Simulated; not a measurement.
# Phonon-limited resistivity of LuH2 (Fm-3m)

Question: is the lattice of LuH2 (Fm-3m) stable, and if so, what are its coupling constant and resistivity?

Calculated with an electronic-structure code; DFT PBEsol, scalar-relativistic, plane waves, PAW.

**Measured values to reproduce.**

“Percolation-induced resistivity drop in cold-pressed LuH2” (2023, arxiv:2304.00558) reports for LuH2, by specific heat (cold-pressed pellets from as-received and ground powders, nearly identical values): Sommerfeld coefficient γ (electronic specific-heat coefficient from C/T vs T^2 below 7 K) 2.1 mJ/(mol K²).

## (1) Starting point

It takes space group Fm-3m (No. 225, cubic). Conventional cell: a = 5.033 Å, b = 5.033 Å, c = 5.033 Å, α = 90.00°, β = 90.00°, γ = 90.00°. Nearest to Lu lie 8 H at 2.18 Å. Nearest to H lie 4 Lu at 2.18 Å. Farther neighbours are not listed.

## (2) A first look on a coarse mesh

One cheap point first: pressure, gap and cost.

input.yaml reads:

```yaml
crystal:
  lattice:
    - [0.0, 2.5165, 2.5165]
    - [2.5165, 0.0, 2.5165]
    - [2.5165, 2.5165, 0.0]
  atoms:
    - { symbol: Lu, position: [0.0, 0.0, 0.0] }
    - { symbol: H, position: [0.25, 0.25, 0.25] }
    - { symbol: H, position: [0.75, 0.75, 0.75] }
kpoints:
  mp_grid: { grid: [6, 6, 6] }
hamiltonian:
  xc: pbesol
scf:
  occupations: { method: gaussian, width: 0.1 }
output:
  forces: true
  stress: true
  eigenvalues: true
```

Launch:

```
dft run input.yaml --threads 8 --pin off --max-ram 16384MiB --backend cpu --events-out ev --progress --plain --runs-dir out
```

Numbers of over 12 decimals in the logs are rounded to 6 here.

The program printed:

```text
[the first part of the log is left out]
Entropy (-TS):   -0.003235 eV (-1.078 meV/atom)
Fermi energy:    13.303860 eV
--- Per-component energies (eV) ---
  E_band       = -8.363936
  E_kinetic    = 448.276663
  E_local      = -6805.693198  (includes V_loc(G=0)·N_el)
  E_nonlocal   = 583.147896
  E_hartree    = 2849.759210
  E_xc         = -235.739758
  E_vxc        = -282.651100  (∫ρ·V_xc dr)
  E_paw        = -7255.694746  (= ΣΔE_a)
  E_vpaw       = 349.054143  (= ΣTr[D̂ρ^β])
  E_aug_tail   = -0.002266  (compensation charges beyond the density's cutoff)
  E_ewald      = -4230.173500
  E_core_change = 1.192168  (= ΣΔE_core)
  E_smearing   = -0.003235  (= −TS)
  E_closure    = 0.000000  (closes the sum)
  Σ components = -14644.930767   (vs F -14644.930767, Δ=0.00e0)
--- Forces (eV/Å), atoms counted from 1 ---
  atom   1  Lu    -0.00000000     0.00000000     0.00000000
  atom   2  H      0.00000000    -0.00000000    -0.00000000
  atom   3  H      0.00000000     0.00000000     0.00000000
  max |Σ_I F_I| component: 1.45e-19 eV/Å
--- Stress (GPa, compression-positive) ---
       -4.047635       0.000000      -0.000000
       -0.000000      -4.047635       0.000000
        0.000000       0.000000      -4.047635
  P = ⅓ Tr σ = -4.0476 GPa (-40.476 kbar)
--- Band table (eV; the first three rows and the last of 16) ---
  k-point 0: bands = ["-42.9564", "-13.4880", "-13.4880", "-13.4880", "3.8546", "7.9390", "8.2429", "8.2429", "8.2429", "8.3118", "8.3118", "8.3118", "12.7234", "14.5219", "14.5219", "14.5219", "17.3517", "17.3517"]
  k-point 1: bands = ["-42.9510", "-13.6031", "-13.5022", "-13.5022", "4.4743", "7.9363", "8.2398", "8.2530", "8.2530", "8.2929", "8.2929", "8.3125", "10.9354", "14.8154", "14.8154", "16.9713", "17.0644", "17.0644"]
  k-point 2: bands = ["-42.9401", "-13.8238", "-13.5304", "-13.5304", "5.8453", "7.9400", "8.2486", "8.2502", "8.2502", "8.2845", "8.2845", "8.3138", "9.5479", "14.8122", "14.8122", "17.7463", "17.7463", "18.3257"]
  k-point 15: bands = ["-42.9275", "-13.8509", "-13.7087", "-13.6392", "7.9460", "7.9913", "8.2405", "8.2450", "8.2491", "8.2758", "8.2812", "8.4584", "8.9373", "11.6178", "15.6774", "19.1763", "19.4168", "19.6826"]
```

Wall time 0.62 s (8 threads of Arm Neoverse N1, shared host); peak memory 0.3 GiB.

Numbers from this step:

| Property | Result |
| --- | --- |
| pressure | -4.048 GPa |
| volume per atom | 10.62 Å³/atom |
| metallic on mesh | yes |
| gap on the k-mesh | 0 eV |

The start is at -4.0 GPa on this mesh and has no gap.

## (3) Relaxation

Lattice constant and positions set the bands and the force constants, so the cell is relaxed first.

Changes to input.yaml since step 2:

```diff
@@ -10,3 +10,3 @@
 kpoints:
-  mp_grid: { grid: [6, 6, 6] }
+  mp_grid: { grid: [10, 10, 10] }
 hamiltonian:
@@ -19 +19,6 @@
   eigenvalues: true
+relax:
+  adjacent_minimum: "off"
+  f_tol: 0.005
+  max_steps: 80
+  cell: { stress_tol: 0.05 }
```

The program printed:

```text
[...]
Crystal: 3 atoms, lattice volume = 31.873 Å³
Basis set: ecut = 420 eV, 609 PW (Γ), exchange–correlation on 48×48×48 points (8 copies of the dense FFT grid, shifted against one another)
Bands: 18, of which v1, the nominal top of the filled ones, is band 14 counted from 1 (13 counted from 0)
Symmetry: 48 space group operations
[...]
k-points: 47 of 1000
[...]
SCF iter   1: F=—  HF=-14644.937778 eV  |F-HF|=—  |Δ(HF+E_count)|=         —  Δρ=7.29e-3  dr2=1.11e-2  ethr=1.77e-3  ⟨swp⟩=5.3  Hψ=4825  notcnv=0
[...]
SCF iter   7: F=-14644.932024 eV  HF=-14644.932024 eV  |F-HF|=3.13e-8  |Δ(HF+E_count)|=   1.96e-8  Δρ=8.80e-6  dr2=2.46e-8  ethr=3.70e-10  ⟨swp⟩=9.7  Hψ=5256  notcnv=0
SCF 1 converged in 7 iterations: F = -14644.932024 eV  dr2 = 2.46e-8
[...]
relax step   1: F+E_penalty+E_count = -14644.93202377 eV  Δ(F+E_penalty+E_count) = +0.000e0 eV  max|allowed force component| = 9.863e-20 eV/Å  Δτ_max = 0.0000 Å  P = -4.064 GPa  Ω = 31.873 Å³  (7 SCF iters, dr2 threshold 1.00e-7 eV, accepted)
Crystal: 3 atoms, lattice volume = 27.874 Å³
Basis set: ecut = 420 eV, 537 PW (Γ), exchange–correlation on 48×48×48 points (8 copies of the dense FFT grid, shifted against one another)
[...]
iter 1 solved again at ethr=2.26e-4 eV; its pass at ethr=3.10e-3 eV (dr2=6.09e-2 eV) is discarded
[...]
SCF iter   6: F=-14644.875814 eV  HF=-14644.875814 eV  |F-HF|=1.13e-7  |Δ(HF+E_count)|=   1.41e-7  Δρ=2.87e-5  dr2=1.00e-7  ethr=1.11e-9  ⟨swp⟩=9.1  Hψ=6885  notcnv=0
SCF 2 converged in 6 iterations: F = -14644.875814 eV  dr2 = 1.00e-7
relax step   2: F+E_penalty+E_count = -14644.87581397 eV  Δ(F+E_penalty+E_count) = +5.621e-2 eV  max|allowed force component| = 2.168e-19 eV/Å  Δτ_max = 0.0000 Å  P = +10.410 GPa  Ω = 27.874 Å³  energy of the carried Pulay correction = +4.044e-3 eV  (6 SCF iters, dr2 threshold 3.00e-7 eV, rejected (line search))
Crystal: 3 atoms, lattice volume = 30.639 Å³
[...]
SCF iter  10: F=-14644.951340 eV  HF=-14644.951340 eV  |F-HF|=3.64e-12  |Δ(HF+E_count)|=  5.09e-11  Δρ=1.53e-7  dr2=3.34e-12  ethr=1.00e-12  ⟨swp⟩=11.0  Hψ=6314  notcnv=0
SCF 3 converged in 10 iterations: F = -14644.951340 eV  dr2 = 3.34e-12
relax step   3: F+E_penalty+E_count = -14644.95133963 eV  Δ(F+E_penalty+E_count) = -1.932e-2 eV  max|allowed force component| = 2.560e-19 eV/Å  Δτ_max = 0.0000 Å  P = -0.528 GPa  Ω = 30.639 Å³  energy of the carried Pulay correction = +1.193e-3 eV  (10 SCF iters, accepted)
[...]
relax step   4: F+E_penalty+E_count = -14644.95177284 eV  Δ(F+E_penalty+E_count) = -4.332e-4 eV  max|allowed force component| = 1.807e-19 eV/Å  Δτ_max = 0.0000 Å  P = -0.014 GPa  Ω = 30.477 Å³  energy of the carried Pulay correction = +1.352e-3 eV  (5 SCF iters, dr2 threshold 3.00e-7 eV, accepted)
[...]
SCF iter   7: F=-14644.950514 eV  HF=-14644.950514 eV  |F-HF|=9.09e-12  |Δ(HF+E_count)|=  4.55e-11  Δρ=2.09e-7  dr2=1.42e-11  ethr=1.00e-12  ⟨swp⟩=7.4  Hψ=5670  notcnv=0
SCF 5 converged in 7 iterations: F = -14644.950514 eV  dr2 = 1.42e-11
relax step   5: F+E_penalty+E_count = -14644.95051360 eV  Δ(F+E_penalty+E_count) = +1.259e-3 eV  max|allowed force component| = 3.012e-19 eV/Å  Δτ_max = 0.0000 Å  P = -0.030 GPa  Ω = 30.477 Å³  stress off target by 2.96e-2 GPa  SCF on the basis re-selected at this cell (its energy is not comparable with the rows above)  (7 SCF iters)
basis re-selected at this cell: Δ(F+E_penalty+E_count) = +1.259e-3 eV, ΔP = -0.015 GPa vs the last step (what re-selecting the basis moved, of the pressure what is left beyond the Pulay correction that the steps carried, after the strain that the cell walked since its last selection, with what the two solves' SCF thresholds leave and, on support functions, any second-order correction that the steps lacked; it is no m [...]
SCF converged after 7 iterations
Free energy (F): -14644.950514 eV
[...]
Internal energy: -14644.948192 eV  (E = F + TS)
E sigma→0 (E₀):  -14644.949353 eV
Entropy (-TS):   -0.002321 eV (-0.774 meV/atom)
Fermi energy:    13.850204 eV
[...]
--- Stress (GPa, compression-positive) ---
       -0.029564      -0.000000       0.000000
       -0.000000      -0.029564       0.000000
        0.000000       0.000000      -0.029564
  P = ⅓ Tr σ = -0.0296 GPa (-0.296 kbar)
--- Band table (eV; the first three rows and the last of 47) ---
  k-point 0: bands = [... 10 lower, 9.1069, 9.1069, 13.4841, 15.2117, 15.2117, 15.2117, 18.1855, 18.1855]
  k-point 1: bands = [... 10 lower, 9.0982, 9.1072, 12.4586, 15.3460, 15.3460, 16.5207, 18.0237, 18.0237]
  k-point 2: bands = [... 10 lower, 9.0785, 9.1079, 11.2366, 15.5900, 15.5900, 17.8678, 17.8678, 18.3772]
  k-point 46: bands = [... 10 lower, 9.0703, 9.2724, 9.5658, 12.4666, 15.9722, 20.1265, 20.4698, 20.6515]
--- Relaxed structure (4 steps of the walk, 3 accepted, 1 SCFs on fresh bases) ---
  F+E_penalty+E_count = -14644.95051360 eV   max|allowed force component| = 3.012e-19 eV/Å   (the final SCF, on the basis selected at the relaxed cell)
  cell:  # Å, volume = 30.4774 Å³
    - [0, 2.479226, 2.479226]
    - [2.479226, 0, 2.479226]
    - [2.479226, 2.479226, 0]
  atoms:
    - { symbol: Lu, position: [0, 0, 0] }
    - { symbol: H, position: [0.25, 0.25, 0.25] }
    - { symbol: H, position: [0.75, 0.75, 0.75] }
```

The job ended after 3.5 s (8 threads; peak memory 0.35 GiB; 19 s of CPU time).

The steps of the relaxation:

| step | energy less that of the first step (eV) | largest force component (eV/Å) | pressure (GPa) | volume (Å³) |
| --- | --- | --- | --- | --- |
| 1 | 0.0000 | 0.0000 | -4.06 | 31.87 |
| 2 | 0.0562 | 0.0000 | 10.41 | 27.87 |
| 3 | -0.0193 | 0.0000 | -0.53 | 30.64 |
| 4 | -0.0197 | 0.0000 | -0.01 | 30.48 |
| 5* | -0.0185 | 0.0000 | -0.03 | 30.48 |

Relaxation steps marked * repeat the geometry before them on a plane-wave basis chosen anew for their cell, so energy and pressure can jump there. Relaxation step 2 was tried and not accepted.

The run keeps the 48 symmetry operations that it works with, so distortions that break them were not tested.

| conventional cell, symmetrised | before | after | change |
| --- | --- | --- | --- |
| a (Å) | 5.033 | 4.958 | -1.5 % |
| b (Å) | 5.033 | 4.958 | -1.5 % |
| c (Å) | 5.033 | 4.958 | -1.5 % |
| volume (Å³/atom) | 10.62 | 10.16 | -4.4 % |

The relaxed structure:

```xyz
3
Lattice="0.0000 2.4792 2.4792 2.4792 0.0000 2.4792 2.4792 2.4792 0.0000" Properties=species:S:1:pos:R:3 pbc="T T T"
Lu    0.0000    0.0000    0.0000
H     1.2396    1.2396    1.2396
H     3.7188    3.7188    3.7188
```

This step gave:

| Quantity | Value |
| --- | --- |
| pressure | -0.02956 GPa |
| volume per atom | 10.16 Å³/atom |

The largest force is now zero by symmetry and the largest stress component 0.030 GPa, small enough for phonons.

## (4) Phonons: q 2×2×2, k 6×6×6

Couplings are defined for a stable lattice alone, so phonons come first.

input.yaml reads:

```yaml
crystal:
  lattice:
    - [0.0, 2.4792260564, 2.4792260564]
    - [2.4792260564, 0.0, 2.4792260564]
    - [2.4792260564, 2.4792260564, 0.0]
  atoms:
    - { symbol: Lu, position: [0.0, 0.0, 0.0] }
    - { symbol: H, position: [0.25, 0.25, 0.25] }
    - { symbol: H, position: [0.75, 0.75, 0.75] }
kpoints:
  mp_grid: { grid: [6, 6, 6] }
hamiltonian:
  xc: pbesol
scf:
  occupations: { method: methfessel_paxton, width: 0.2 }
output:
  eigenvalues: true
phonons:
  method: dfpt
  qmesh: [2, 2, 2]
  temperatures: { t_max: 1000, t_step: 50 }
  qpath:
    path:
      - [[0.0, 0.0, 0.0], [0.5, 0.0, 0.5], [0.625, 0.25, 0.625]]
      - [[0.375, 0.375, 0.75], [0.0, 0.0, 0.0], [0.5, 0.5, 0.5], [0.5, 0.25, 0.75], [0.5, 0.0, 0.5]]
    npoints: 10
```

The program printed:

```text
[...]
Crystal: 3 atoms, lattice volume = 30.477 Å³
Basis set: ecut = 420 eV, 609 PW (Γ), exchange–correlation on 48×48×48 points (8 copies of the dense FFT grid, shifted against one another)
Bands: 18, of which v1, the nominal top of the filled ones, is band 14 counted from 1 (13 counted from 0)
Symmetry: 48 space group operations
k-points: 16 of 216
[...]
SCF iter   1: F=—  HF=-14644.952891 eV  |F-HF|=—  |Δ(HF+E_count)|=         —  Δρ=6.98e-3  dr2=9.37e-3  ethr=1.77e-3  ⟨swp⟩=5.3  Hψ=1618  notcnv=0
[...]
SCF iter   8: F=-14644.947733 eV  HF=-14644.947733 eV  |F-HF|=1.82e-12  |Δ(HF+E_count)|=  1.78e-10  S|Δr|=    0.00e0  Δρ=1.82e-7  dr2=3.62e-12  ethr=1.00e-12  ⟨swp⟩=9.0  Hψ=2331  notcnv=0
SCF 1 converged in 8 iterations: F = -14644.947733 eV  dr2 = 3.62e-12
[...]
phonons: the bands overlap, so this run is a metal and interpolates without the dipole-dipole term. If the crystal is really an insulator or semiconductor, its LO-TO splitting is missing
NSCF: frozen V_eff on 16 k-points
WARN: eigensolver did not converge in 3 slots of this pass, the one above among them; of largest residual over every band (k=15): 1 band(s) unlocked (lowest unlocked band 17, counted from 0; max residual 2.09e-4 eV among the unlocked bands, 2.09e-4 eV over every band); of lowest unlocked band (k=9): band 17
[...]
DFPT response loops at q = (0, 0, 0) (fractional): preconditioner auto → Kerker (q_TF=auto, 2.674 Å⁻¹) (partly filled bands, converged f_vac=0.000); β = 1.00, the filter's whole step (`scf.mixing.beta` (0.50) is not read by the response loops under this deck's `scf.mixing.preconditioner`; to damp them name `kerker` or `kerker_dos`, under which they read `scf.mixing.beta`, and type it under 1.00, their step now; both keys bind the ground state too); Broyden in place of MSR1
[...]
SCF converged after 8 iterations
Stability not checked: this state was not tested for a lower state beside it, because cold or Methfessel-Paxton smearing, or corrected tetrahedra, fill the levels in a way that the test cannot read (fill_not_monotonic; see scf.lower_state_search)
Free energy (F): -14644.947733 eV
[...]
Internal energy: -14644.947930 eV  (E = F + TS)
E sigma→0 (E₀):  -14644.947782 eV
Entropy (-TS):   0.000197 eV (0.066 meV/atom)
Fermi energy:    13.928604 eV
[...]
--- Band table (eV; the first three rows and the last of 16) ---
  k-point 0: bands = [... 10 lower, 9.1073, 9.1073, 13.4885, 15.2123, 15.2123, 15.2123, 18.1848, 18.1848]
  k-point 1: bands = [... 10 lower, 9.0857, 9.1080, 11.6111, 15.5211, 15.5211, 17.7989, 17.8770, 17.8770]
  k-point 2: bands = [... 10 lower, 9.0762, 9.1095, 10.2405, 15.5119, 15.5119, 18.5998, 18.5998, 19.1450]
  k-point 15: bands = [... 10 lower, 9.0720, 9.2047, 9.6759, 12.2082, 16.5031, 20.1242, 20.3842, 20.6697]
--- Phonons (Γ-DFPT): 2 representative perturbations + reference (Σ response iterations 7) ---
  ASR residual: 5.971e-5 → 0.000e0 eV/Å²; symmetrization residual: 1.965e-7 eV/Å²
  ASR residual per site (eV/Å²): 2.48e-5 5.97e-5 5.97e-5
  Γ frequencies (cm⁻¹): 0.00 0.00 0.00 982.70 982.70 982.70 1212.35 1212.35 1212.35
--- Phonons (arbitrary-q DFPT): 3 irreducible q on the 2×2×2 mesh ---
  q = [0.0000, 0.0000, 0.0000] (star 1, of the zone-centre solve; hermiticity 5.55e-8, symmetrization 8.20e-13): -0.00 0.00 0.00 982.70 982.70 982.70 1212.35 1212.35 1212.35
  q = [0.0000, 0.0000, -0.5000] (star 4, 2 solved perturbations on 68 of 216 k-point pairs; hermiticity 2.20e-6, symmetrization 1.10e-6): 87.02 87.02 129.55 1021.06 1021.06 1044.22 1139.53 1139.53 1145.20
  q = [0.0000, -0.5000, -0.5000] (star 3, 4 solved perturbations in 152 linear systems a pass and spin channel, the states on 46 of 216 k-point pairs; hermiticity 1.54e-8, symmetrization 6.31e-10): 117.73 117.73 160.84 1036.74 1081.52 1081.52 1118.62 1118.62 1181.49
  sum rule: each row above includes the acoustic sum rule's correction from the zone centre's row sums; it moved no ω² by more than (4.01 cm⁻¹)²
  mesh force constants: q→R imaginary residual 1.38e-17; ASR residual 5.971e-5 → 0.000e0 eV/Å²; symmetrization residual 3.553e-15 eV/Å²
  interpolated dispersion: 62 rows × 9 modes
  density of states and harmonic sums: on the 22×22×22 q-mesh, interpolated from the force constants of a 2×2×2 supercell (no non-analytic term)
  largest difference from the sums on the solved wave vectors: F 7.25e-2 eV, S 1.05e-4 and C_V 3.22e-5 eV/K
  zero-point energy: 0.427194 eV/cell   skipped modes (ω ≤ 0): 3   left out of the sums: 3.13e-5 of the cell's modes: C_V's classical limit lies that fraction below 3 k_B per atom; for a crystal, a wire or a layer, F and S can be off by more, and a phonons.interpolated_qmesh denser along its periods is the remedy for the sampling
```

Run time: 7.3 s. Hardware: 8 threads; peak memory 0.51 GiB; 43 s of CPU time.

Reading the cycles: dr2 is the Hartree energy of the density residual (eV), the measure of convergence; HF is the Harris–Foulkes estimate of the energy, which meets the free energy F at convergence.

Numbers from this step:

```
zero point energy                                                              : 0.4272 eV/cell
share of imaginary modes in the plain interpolation between solved wavevectors : 0
highest frequency, solved or plainly interpolated                              : 1212 cm⁻¹
Debye temperature (second moment)                                              : 1665 K
```

Solved on the 2×2×2 mesh alone; all other wavevectors are interpolated. Phonon branches along the path, in cm⁻¹:

| point | branch 1 | branch 2 | branch 3 | branch 4 | branch 5 | branch 6 | branch 7 | branch 8 | branch 9 |
| --- | --- | --- | --- | --- | --- | --- | --- | --- | --- |
| Γ | 0 | 0 | 0 | 983 | 983 | 983 | 1212 | 1212 | 1212 |
| halfway | 85 | 85 | 118 | 1026 | 1026 | 1080 | 1122 | 1161 | 1161 |
| X | 118 | 118 | 161 | 1037 | 1082 | 1082 | 1119 | 1119 | 1182 |
| halfway | 116 | 119 | 157 | 1038 | 1079 | 1081 | 1117 | 1118 | 1176 |
| U | 112 | 123 | 145 | 1041 | 1075 | 1081 | 1112 | 1116 | 1162 |
| jump to K | 112 | 123 | 145 | 1041 | 1075 | 1081 | 1112 | 1116 | 1162 |
| halfway | 78 | 88 | 114 | 1020 | 1048 | 1054 | 1131 | 1140 | 1161 |
| Γ | 0 | 0 | 0 | 983 | 983 | 983 | 1212 | 1212 | 1212 |
| halfway | 66 | 66 | 104 | 1019 | 1019 | 1026 | 1162 | 1162 | 1168 |
| L | 87 | 87 | 130 | 1021 | 1021 | 1044 | 1140 | 1140 | 1145 |
| halfway | 101 | 115 | 132 | 1045 | 1050 | 1066 | 1118 | 1134 | 1137 |
| W | 111 | 136 | 136 | 1050 | 1056 | 1095 | 1095 | 1142 | 1148 |
| halfway | 115 | 122 | 153 | 1040 | 1072 | 1084 | 1110 | 1125 | 1170 |
| X | 118 | 118 | 161 | 1037 | 1082 | 1082 | 1119 | 1119 | 1182 |

The phonon branches as a text plot (rows in cm⁻¹):

```
   1187 |******     ******       ************                ****
   1137 |    *********************          *********************
   1086 |      *****************                      ***********
   1036 |   ************************       **********************
    985 |****                    ***********
    935 |
    884 |
    834 |
    783 |
    732 |
    682 |
    631 |
    581 |
    530 |
    480 |
    429 |
    379 |
    328 |
    278 |
    227 |
    177 |         *******                                     ***
    126 |      ******************           *********************
     76 |  ******            ********     *************
     25 |***                        *******
         Γ           X  U|K            Γ         L        W     X
```

Lowest modes at the softest wavevector of the mesh. The modes at q = (0.500, 0.000, 0.000) (shares of kinetic energy by element, %):

| mode | frequency (cm⁻¹) | Lu % | H % |
| --- | --- | --- | --- |
| 1 | 87.0 | 100 | 0 |
| 2 | 87.0 | 100 | 0 |
| 3 | 129.5 | 100 | 0 |
| 4 | 1021.1 | 0 | 100 |
| 5 | 1021.1 | 0 | 100 |
| 6 | 1044.2 | 0 | 100 |

Displacements in mode 1 (87.0 cm⁻¹), the largest set to 1, in the home cell (x, y, z of the real part, then of the imaginary part):
```
Lu1  0.00 -0.99  1.00  0.06  0.03  0.03
H2   0.00 -0.61  0.61  0.04  0.02  0.02
H3   0.00  0.61 -0.61 -0.04 -0.02 -0.02
```

Displacements in mode 6 (1044.2 cm⁻¹), the largest set to 1, in the home cell:
```
Lu1  0.00  0.00  0.00
H2  -1.00  1.00  1.00
H3   1.00 -1.00 -1.00
```

Among the solved wavevectors the lowest mode, translations apart, is 87 cm⁻¹, so these are real on this k mesh.

(Part 1 of 3 ends here.)

[Logs are printed without paths, hosts, clocks, repeated set-up lines and the standing remarks that a program may print on its own settings, such as how far it seeks lower states.]

[Hosts, paths, dates, database ids (printed as entryN), source tags and the programs' standing remarks are cut or masked in the printed files.]
